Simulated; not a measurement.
# Formation energy and levels of the substitutional impurity In_C in C (Fd-3m)

Aim: at which Fermi levels does In_C in C (Fd-3m) change its charge? The model is a cell of 128 host atoms with 1 C taken out and 1 In put in.

Program: an electronic-structure code. Level of theory: place-levels on PBEsol runs: charge-transition levels and formation energies with image-charge correction and potential alignment at the atomic sites; PAW set soft_1. Results are calculated unless marked as measured.

Experimental background.

For C, diamond (bulk crystal), “Fermi level pinning by defects can explain the large reported carbon 1s binding energy variations in diamond” (2019, arxiv:1902.02958) quotes earlier work: band gap (band gap, experimental literature value) 5.5 eV [literature value quoted in passing in the introduction; temperature not stated].

## 1. The starting structure

The cell holds 128 atoms: 127 C and 1 In. Its edges and angles: a = 10.052 Å, b = 10.052 Å, c = 10.052 Å, α = 60.0°, β = 60.0°, γ = 60.0°. It derives from C (space group Fd-3m). Nearest the centre at fractional (0.500, 0.500, 0.500): In85 at 0.00 Å, C86 at 1.54 Å, C54 at 1.54 Å, C78 at 1.54 Å, C84 at 1.54 Å, C53 at 2.51 Å, C55 at 2.51 Å, C83 at 2.51 Å.

The host's dielectric constants go in as inputs: 5.87 for the electrons alone, 5.87 with the ions, from a response run on this crystal (DFPT, PBEsol) at that run's own cell.

The cell's shortest repeat is 10.1 Å.

## 2. Charge states

Levels follow from differences of total energies between charge states, each relaxed by itself.

Random displacements of about 0.05 Å break the site symmetry at the start, so that the relaxation can reach a distorted minimum if there is one. Forces are taken at one point at (¼, ¼, ¼). The cell holds 1 electron more than the neutral one, with a uniform background that keeps it neutral on the whole.

The sampling was tested on the host first: at the k-points planned (1x1x1 shifted 0.25 0.25 0.25) its energy lies 0.034 eV an atom from the dense-mesh value, so the final energies take a denser sampling.

One of the inputs; charge, spin and start change from state to state.

File qm1.relax/input.yaml:

```yaml
crystal:
  lattice:
    - [0.0, 7.10752372, 7.10752372]
    - [7.10752372, 0.0, 7.10752372]
    - [7.10752372, 7.10752372, 0.0]
  atoms:
    - { symbol: C, position: [0.0, 0.0, 0.0] }
    - { symbol: C, position: [0.0625, 0.0625, 0.0625] }
[... 50 atom lines left out ...]
    - { symbol: C, position: [0.25, 0.5, 0.5] }
    - { symbol: C, position: [0.3125, 0.5625, 0.5625] }
    - { symbol: C, position: [0.25, 0.5, 0.75] }
    - { symbol: C, position: [0.3125, 0.5625, 0.8125] }
[... 4 atom lines left out ...]
    - { symbol: C, position: [0.25, 0.75, 0.5] }
[... 15 atom lines left out ...]
    - { symbol: C, position: [0.5, 0.25, 0.5] }
    - { symbol: C, position: [0.5625, 0.3125, 0.5625] }
    - { symbol: C, position: [0.5, 0.25, 0.75] }
    - { symbol: C, position: [0.5625, 0.3125, 0.8125] }
[... 2 atom lines left out ...]
    - { symbol: C, position: [0.5, 0.5, 0.25] }
    - { symbol: C, position: [0.5625, 0.5625, 0.3125] }
    - { symbol: In, position: [0.5, 0.5, 0.5] }
    - { symbol: C, position: [0.5625, 0.5625, 0.5625] }
    - { symbol: C, position: [0.5, 0.5, 0.75] }
[... 3 atom lines left out ...]
    - { symbol: C, position: [0.5, 0.75, 0.25] }
    - { symbol: C, position: [0.5625, 0.8125, 0.3125] }
    - { symbol: C, position: [0.5, 0.75, 0.5] }
[... 15 atom lines left out ...]
    - { symbol: C, position: [0.75, 0.25, 0.5] }
[... 5 atom lines left out ...]
    - { symbol: C, position: [0.75, 0.5, 0.25] }
[... 1 atom line left out ...]
    - { symbol: C, position: [0.75, 0.5, 0.5] }
[... 10 atom lines left out ...]
    - { symbol: C, position: [0.8125, 0.8125, 0.8125] }
  host:
    repeats: [4, 4, 4]
    atoms:
      - { symbol: C, position: [0.0, 0.0, 0.0] }
      - { symbol: C, position: [0.25, 0.25, 0.25] }
total_charge: -1
basis:
  ecutwfc: 420
  xc_grid: 2
hamiltonian:
  xc: pbesol
  pseudopotentials: { kind: paw, paw: { folder: soft_1 }, xc_functional: pbe }
kpoints:
  mp_grid: { grid: [1, 1, 1], shift: [0.25, 0.25, 0.25] }
scf:
  occupations: { method: fixed }
  max_iter: 80
output:
  forces: true
  charged_corrections:
    epsilon: 5.87
    static_epsilon: 5.87
    defect_position: [0.5, 0.5, 0.5]
relax:
  f_tol: 0.02
  max_steps: 80
  random_displacement: { amplitude: 0.05, seed: 8488 }
checkpoint:
  write: "../qm1.relax.run"
  compress: false
  write_wavefunctions: true
  write_every: 100000
```

Launch:

```console
> dft run input.yaml --threads 4 --pin off --max-ram 7536MiB --backend cpu --events-out ev --progress --plain --runs-dir out
```

The relaxed structure is kept and the sampling changed to a 2×2×2 shifted mesh.

The run of this state that the levels use, under PBEsol:

File qm1.point/input.yaml:

```yaml
crystal:
  checkpoint: "../qm1.relax.run"
  host: checkpoint
total_charge: -1
basis:
  ecutwfc: 420
  xc_grid: 2
hamiltonian:
  xc: pbesol
  pseudopotentials: { kind: paw, paw: { folder: soft_1 }, xc_functional: pbe }
kpoints:
  mp_grid: { grid: [2, 2, 2], shift: [0.5, 0.5, 0.5] }
scf:
  occupations: { method: fermi_dirac, width: 0.01 }
  max_iter: 80
output:
  forces: true
  eigenvalues: true
  charged_corrections:
    epsilon: 5.87
    static_epsilon: 5.87
    defect_position: [0.5, 0.5, 0.5]
  eigenstates: { localisation: true }
  populations: true
  band_densities: [{ bands: [v1, v1] }, { bands: [c1, c1] }]
  write_density: true
  write_potential: true
  volumetric_format: npy
  elf: true
checkpoint:
  read: "../qm1.relax.run"
  write: "../qm1.point.run"
  compress: false
  write_wavefunctions: false
  write_every: 100000
```

Relaxations under PBEsol at one point at (¼, ¼, ¼); times on 4 threads of Arm Neoverse V1, shared host:

```tsv
charge	moment (μB)	occupations	outcome	steps	largest displacement against the far atoms (Å)	time
−1	0	fixed	converged	6	0.35	89 s
0	1	fixed	converged	11	0.36	6.8 min
+1	0	fixed	converged	8	0.38	2.5 min
+1	2	fixed	converged	9	0.37	4.8 min
```

Single points under PBEsol at a 2×2×2 shifted mesh; times on 4 threads of Arm Neoverse V1, shared host:

```tsv
charge	moment (μB)	occupations	outcome	time
−1	0	fermi-dirac	converged	2 min
0	1	fermi-dirac	converged	4.8 min
+1	0	fermi-dirac	converged	2.1 min
+1	2	fermi-dirac	converged	5.3 min
```

Distances (Å) from In85 to the nearest atoms after relaxation with PBEsol:

```tsv
charge	moment (μB)	1.	2.	3.	4.	5.	6.
−1	0	C 1.89	C 1.89	C 1.89	C 1.89	C 2.57	C 2.57
0	1	C 1.88	C 1.89	C 1.89	C 1.92	C 2.55	C 2.55
+1	0	C 1.89	C 1.90	C 1.90	C 1.93	C 2.55	C 2.55
+1	2	C 1.87	C 1.92	C 1.92	C 1.92	C 2.56	C 2.56
```

## 3. place-levels, PBEsol

A charged cell interacts with its images and the background, and its potential has another zero than the host's. place-levels removes the first by a point-charge model, screened by the static dielectric constant since the ions have relaxed around the charge, and the second by comparing potentials at atoms far from the defect.

The host is a run of the defect-free crystal in the same cutoffs, grids and k-points, so that basis and sampling errors cancel in part in the differences. The host is run in a cell of 2 atoms on a matching mesh. Its band edges are searched through the zone by a band path, so the gap is smaller than, or equal to, that on the mesh. Chemical potentials are energies per atom of C (diamond) and In (body-centred tetragonal), run with the same functional and cutoff. Carbon is taken as diamond, which semilocal functionals can put about 0.1 eV an atom over graphite.

File levels.point.yaml:

```yaml
host:
  run: host.point.run
states: [qm1.point.run, q0_M1.point.run, qp1.point.run, qp1_M2.point.run]
geometry_from:
  qm1.point.run: qm1.relax.run
  q0_M1.point.run: q0_M1.relax.run
  qp1.point.run: qp1.relax.run
  qp1_M2.point.run: qp1_M2.relax.run
  host.point.run: host.relax.run
chemical_potentials:
  C:
    energy: -246.668769
    dataset: "<sha256 of the dataset>"
  In:
    energy: -5525.471333
    dataset: <sha256 of the dataset>
epsilon: 5.87
static_epsilon: 5.87
vertical:
  - { from: qm1.point.run, to: qm1.point_neutral.run }
  - { from: qp1.point.run, to: qp1.point_neutral.run }
  - { from: qp1_M2.point.run, to: qp1_M2.point_neutral.run }
```

Launch:

```console
> dft place-levels levels.point.yaml -- --threads 4 --pin off --max-ram 7536MiB
```

Numbers of over 12 decimals in the logs are rounded to 6 here.

The program printed:

```text
[... repeated set-up lines and file paths are left out, and long positions are rounded to six places ...]
(+1/0) 0.359 eV above the valence edge, 3.661 eV under the conduction edge
(0/-1) 1.403 eV above the valence edge, 2.617 eV under the conduction edge
formation energy of charge +1: +14.731 eV with the Fermi level at the valence edge
formation energy of charge 0: +15.089 eV with the Fermi level at the valence edge
formation energy of charge -1: +16.493 eV with the Fermi level at the valence edge
vertical -1 to 0: no energy, since no alignment is typed
  the change from vertical[0].from (qm1.point.run) to vertical[0].to (qm1.point_neutral.run): by its potential at epsilon 5.87 it stands at 0.521 0.521 0.522, with an rms radius of about 2.3 Å (1.4 1.4 1.4 Å across the planes of the cell's vectors); [...]
vertical +1 to 0: no energy, since no alignment is typed
  the change from vertical[1].from (qp1.point.run) to vertical[1].to (qp1.point_neutral.run): by its potential at epsilon 5.87 it stands at 0.536 0.528 0.535, with an rms radius of about 2.6 Å (1.5 1.6 1.5 Å across the planes of the cell's vectors); [...]
vertical +1 to 0: no energy, since no alignment is typed
  the change from vertical[2].from (qp1_M2.point.run) to vertical[2].to (qp1_M2.point_neutral.run): by its potential at epsilon 5.87 it stands at 0.539 0.540 0.540, with an rms radius of about 2.2 Å (1.2 1.2 1.2 Å across the planes of the cell's vectors); [...]
  edges by pbesol, gap 4.020 eV; the host is sampled to repeats of 20.10 Å
  the defect's cells are sampled to repeats of 20.10 Å, like sampling
  charge +1: -36851.2077 eV with its correction of +0.657 eV, at epsilon 5.87, aligned at sites: +0.2617 eV, mean over 41 atomic sites at or beyond 5.03 Å from the defect at [0.5000, 0.5000, 0.5000], with +0.000000 for the charge's moments and without [...]
  charge 0: +0.000 eV for its dipole among its images, +0.000 omitted
  charge -1: -36822.3782 eV with its correction of +0.033 eV, at epsilon 5.87, aligned at sites: +0.3631 eV, mean over 41 atomic sites at or beyond 5.03 Å from the defect at [0.5000, 0.5000, 0.5000], with +0.000000 for the charge's moments and without [...]
  charge +1: states[2] (qp1.point.run) stands 0.045 eV higher, with a moment of 0.00 μB against 2.00
  states[2] (qp1.point.run): levels filled in part (TS 0.005 eV): its energy is of no whole electron's
  of states[3] (qp1_M2.point.run): its moments are held at its close (magnetization.spin_locking), by a field of 0.011 eV a Bohr magneton, and its energy and levels are of the state that this holds: a run that lets them go can end lower
  of states[1] (q0_M1.point.run): its alignment with the host at atomic sites is doubtful: the mean over the far sites moves by +0.0535 eV from their farther parts to their nearer, more than 0.05 eV. [...]
  of states[0] (qm1.point.run): its alignment with the host at atomic sites is doubtful: the mean over the far sites moves by +0.0705 eV from their farther parts to their nearer, more than 0.05 eV. [...]
  of states[2] (qp1.point.run): it parts from the run at its places by a charge that spreads by about 1.6 Å along one vector (1.4 Å or more is wide), by its potential at epsilon 5.87, taken for that of held ions (one typed too small widens it), where the cell [...]
  vertical[0].to (qm1.point_neutral.run): levels filled in part (TS 0.010 eV): its energy is of no whole electron's
  vertical[1].from (qp1.point.run): levels filled in part (TS 0.005 eV): its energy is of no whole electron's
  of vertical[1].from (qp1.point.run): it parts from the run at its places by a charge that spreads by about 1.6 Å along one vector (1.4 Å or more is wide), by its potential at epsilon 5.87, taken for that of held ions (one typed too small widens it), where [...]
  of vertical[1].to (qp1.point_neutral.run): its moments are held at its close (magnetization.spin_locking), by a field of 0.014 eV a Bohr magneton, and its energy and levels are of the state that this holds: a run that lets them go can end lower
  of vertical[2].from (qp1_M2.point.run): its moments are held at its close (magnetization.spin_locking), by a field of 0.011 eV a Bohr magneton, and its energy and levels are of the state that this holds: a run that lets them go can end lower
  vertical[2].to (qp1_M2.point_neutral.run): levels filled in part (TS 0.005 eV): its energy is of no whole electron's
  of vertical[2].to (qp1_M2.point_neutral.run): it set out from the moments of a save, which an earlier run chose (saved_moments_taken)
```

Run time: 0.71 s. Hardware: 4 threads of Arm Neoverse V1, shared host.

Levels between the charges placed, in eV above the valence top:

```tsv
	gap (eV)	(+1/0)	(0/−1)
PBEsol	4.02	0.36	1.40
```

Corrections by state:

```tsv
charge	moment (μB)	image terms and alignment (eV)	band filling (eV)	ε used	over the lowest of its charge, as the program ranks them, band filling apart (eV)
+1	2.0	0.657	-	5.87	0.000
0	1.0	0.000	-	-	0.000
−1	0.0	0.033	-	5.87	0.000
+1	0.0	0.646	-	5.87	0.045
```

The charged structures listed were also run neutral, and place-levels reads from each pair, by the potential or the spins, how wide the charge is by which they differ; that can be the carrier of either run.

```tsv
charge	rms radius (Å)	spread where it is widest against the cell (Å)	wide from (Å)	reading
+1	2.2	1.25	1.42	narrow
−1	2.3	1.35	1.42	narrow
```

The neutral runs of these pairs need not share the spin of the lowest neutral state, and very wide values only mean spread over the cell.

From the program's caveats on the states, each cut to its opening words:

- charge +1 (2 μB): its moments are held at its close (magnetization.spin_locking), by a field of 0.011 eV a Bohr magneton, and its energy and levels are of the state that this [...]
- charge 0 (1 μB): its alignment with the host at atomic sites is doubtful: the mean over the far sites moves by +0.0535 eV from their farther parts to their nearer, more than [...]
- charge −1: its alignment with the host at atomic sites is doubtful: the mean over the far sites moves by +0.0705 eV from their farther parts to their nearer, more than [...]
- charge +1: it parts from the run at its places by a charge that spreads by about 1.6 Å along one vector (1.4 Å or more is wide), by its potential at epsilon 5.87, taken [...]

Chemical potentials of the elements' reference phases, run alike. Formation energies (elemental references), with the Fermi level at the valence top and at the conduction bottom (gap 4.02 eV):

```tsv
charge	at valence top (eV)	at conduction bottom (eV)	correction included (eV)
+1	14.73	18.75	0.66
0	15.09	15.09	0.00
−1	16.49	12.47	0.03
```

| Fermi level (eV) | lowest formation energy (eV) |
| --- | --- |
| 0.00 | 14.73 |
| 0.37 | 15.09 |
| 0.73 | 15.09 |
| 1.10 | 15.09 |
| 1.46 | 15.03 |
| 1.83 | 14.67 |
| 2.19 | 14.30 |
| 2.56 | 13.93 |
| 2.92 | 13.57 |
| 3.29 | 13.20 |
| 3.65 | 12.84 |
| 4.02 | 12.47 |

## 4. The same at the relaxations' own k-points

The relaxations' own energies give the levels at their sampling, for comparison.

File levels.relax_mesh.yaml:

```yaml
host:
  run: host.relax.run
states: [qm1.relax.run, q0_M1.relax.run, qp1.relax.run, qp1_M2.relax.run]
chemical_potentials:
  C:
    energy: -246.668769
    dataset: "<sha256 of the dataset>"
  In:
    energy: -5525.471333
    dataset: <sha256 of the dataset>
```

Launch:

```console
> dft place-levels levels.relax_mesh.yaml -- --threads 4 --pin off --max-ram 7536MiB
```

The program printed:

```text
(+1/0) 0.592 eV above the valence edge, 3.418 eV under the conduction edge
(0/-1) 1.501 eV above the valence edge, 2.509 eV under the conduction edge
formation energy of charge +1: +14.360 eV with the Fermi level at the valence edge
formation energy of charge 0: +14.952 eV with the Fermi level at the valence edge
formation energy of charge -1: +16.453 eV with the Fermi level at the valence edge
  edges by pbesol, gap 4.011 eV; the host is sampled to repeats of 10.05 Å
[... the lines on each state left out ...]
```

Run time: 0.21 s. Hardware: 4 threads.

Levels between neighbouring charges, in eV above the valence top:

```tsv
	gap (eV)	(+1/0)	(0/−1)
one point at (¼, ¼, ¼)	4.01	0.59	1.50
a 2×2×2 shifted mesh	4.02	0.36	1.40
```

Going from one point at (¼, ¼, ¼) to a 2×2×2 shifted mesh moves the levels that carry no band-filling term by up to 0.23 eV and formation energies against the elements by up to 0.37 eV.

## 5. Summary of results

```
gap of the host                                                             : 4.02 eV (PBEsol)
level (plus 1/0)                                                            : 0.36 eV above the valence top
level (0/minus 1)                                                           : 1.40 eV above the valence top
lowest of the charges placed, just above the valence top (0.02 eV)          : +1
lowest of the charges placed, just below the conduction bottom (0.02 eV)    : −1
lowest formation energy at mid-gap of the charges run, elemental references : 14.48 eV
```

Of the charges placed (−1, 0 and +1), the lowest changes at 0.36 eV (+1/0) and 1.40 eV (0/−1) above the valence top, in a gap of 4.02 eV. (+1/0) lies nearer to a band edge than the share of the finite-size correction in it (0.66 eV), and that correction holds for a localised charge alone. Charges above +1 and below −1 were not placed, so these runs say nothing of levels that involve them. States placed: +1 at 2 μB and 0 μB; 0 at 1 μB; −1 at 0 μB. Other spin states or structures, where not listed, weren't placed. In is taken at its element; compounds, which aren't counted here, bound the chemical potentials and would shift these formation energies. Going from one point at (¼, ¼, ¼) to a 2×2×2 shifted mesh moves the levels that carry no band-filling term by up to 0.23 eV and formation energies against the elements by up to 0.37 eV. The program doubts the alignment of potentials for at least one state, a sign that the cell is small. What this leaves open: PBEsol makes the gap too small and tends to spread out bound carriers; spin–orbit coupling, which can matter with heavy atoms, is left out; force components of up to 0.70 eV/Å remain in a run at the final settings.

Calculation against experiment:

| quantity | measured | PBEsol |
| --- | --- | --- |
| band gap (least gap of the host) (eV) | 5.5 | 4.02 (-1.48 eV) |

Measured values from arxiv:1902.02958 (2019).

Verdict: The band gap is off by -1.48 eV: a clear miss. Local and semilocal functionals usually give gaps below the measured ones. Zero-point and thermal motion shift the measured gap.

[Logs are printed without paths, hosts, clocks, repeated set-up lines and the standing remarks that a program may print on its own settings, such as how far it seeks lower states.]

[Hosts, paths, dates, database ids (printed as entryN), source tags and the programs' standing remarks are cut or masked in the printed files.]

[Where a table of states has a column of steps, it counts the stored structures, which are thinned; the runs took as many ionic steps or more.]

[A defect's name tells the site on which it was built; relaxed atoms can leave that site.]

[For some hosts the program warned that the k-mesh of the response run may be too coarse for force constants and the static dielectric constant; such warnings are not shown here.]
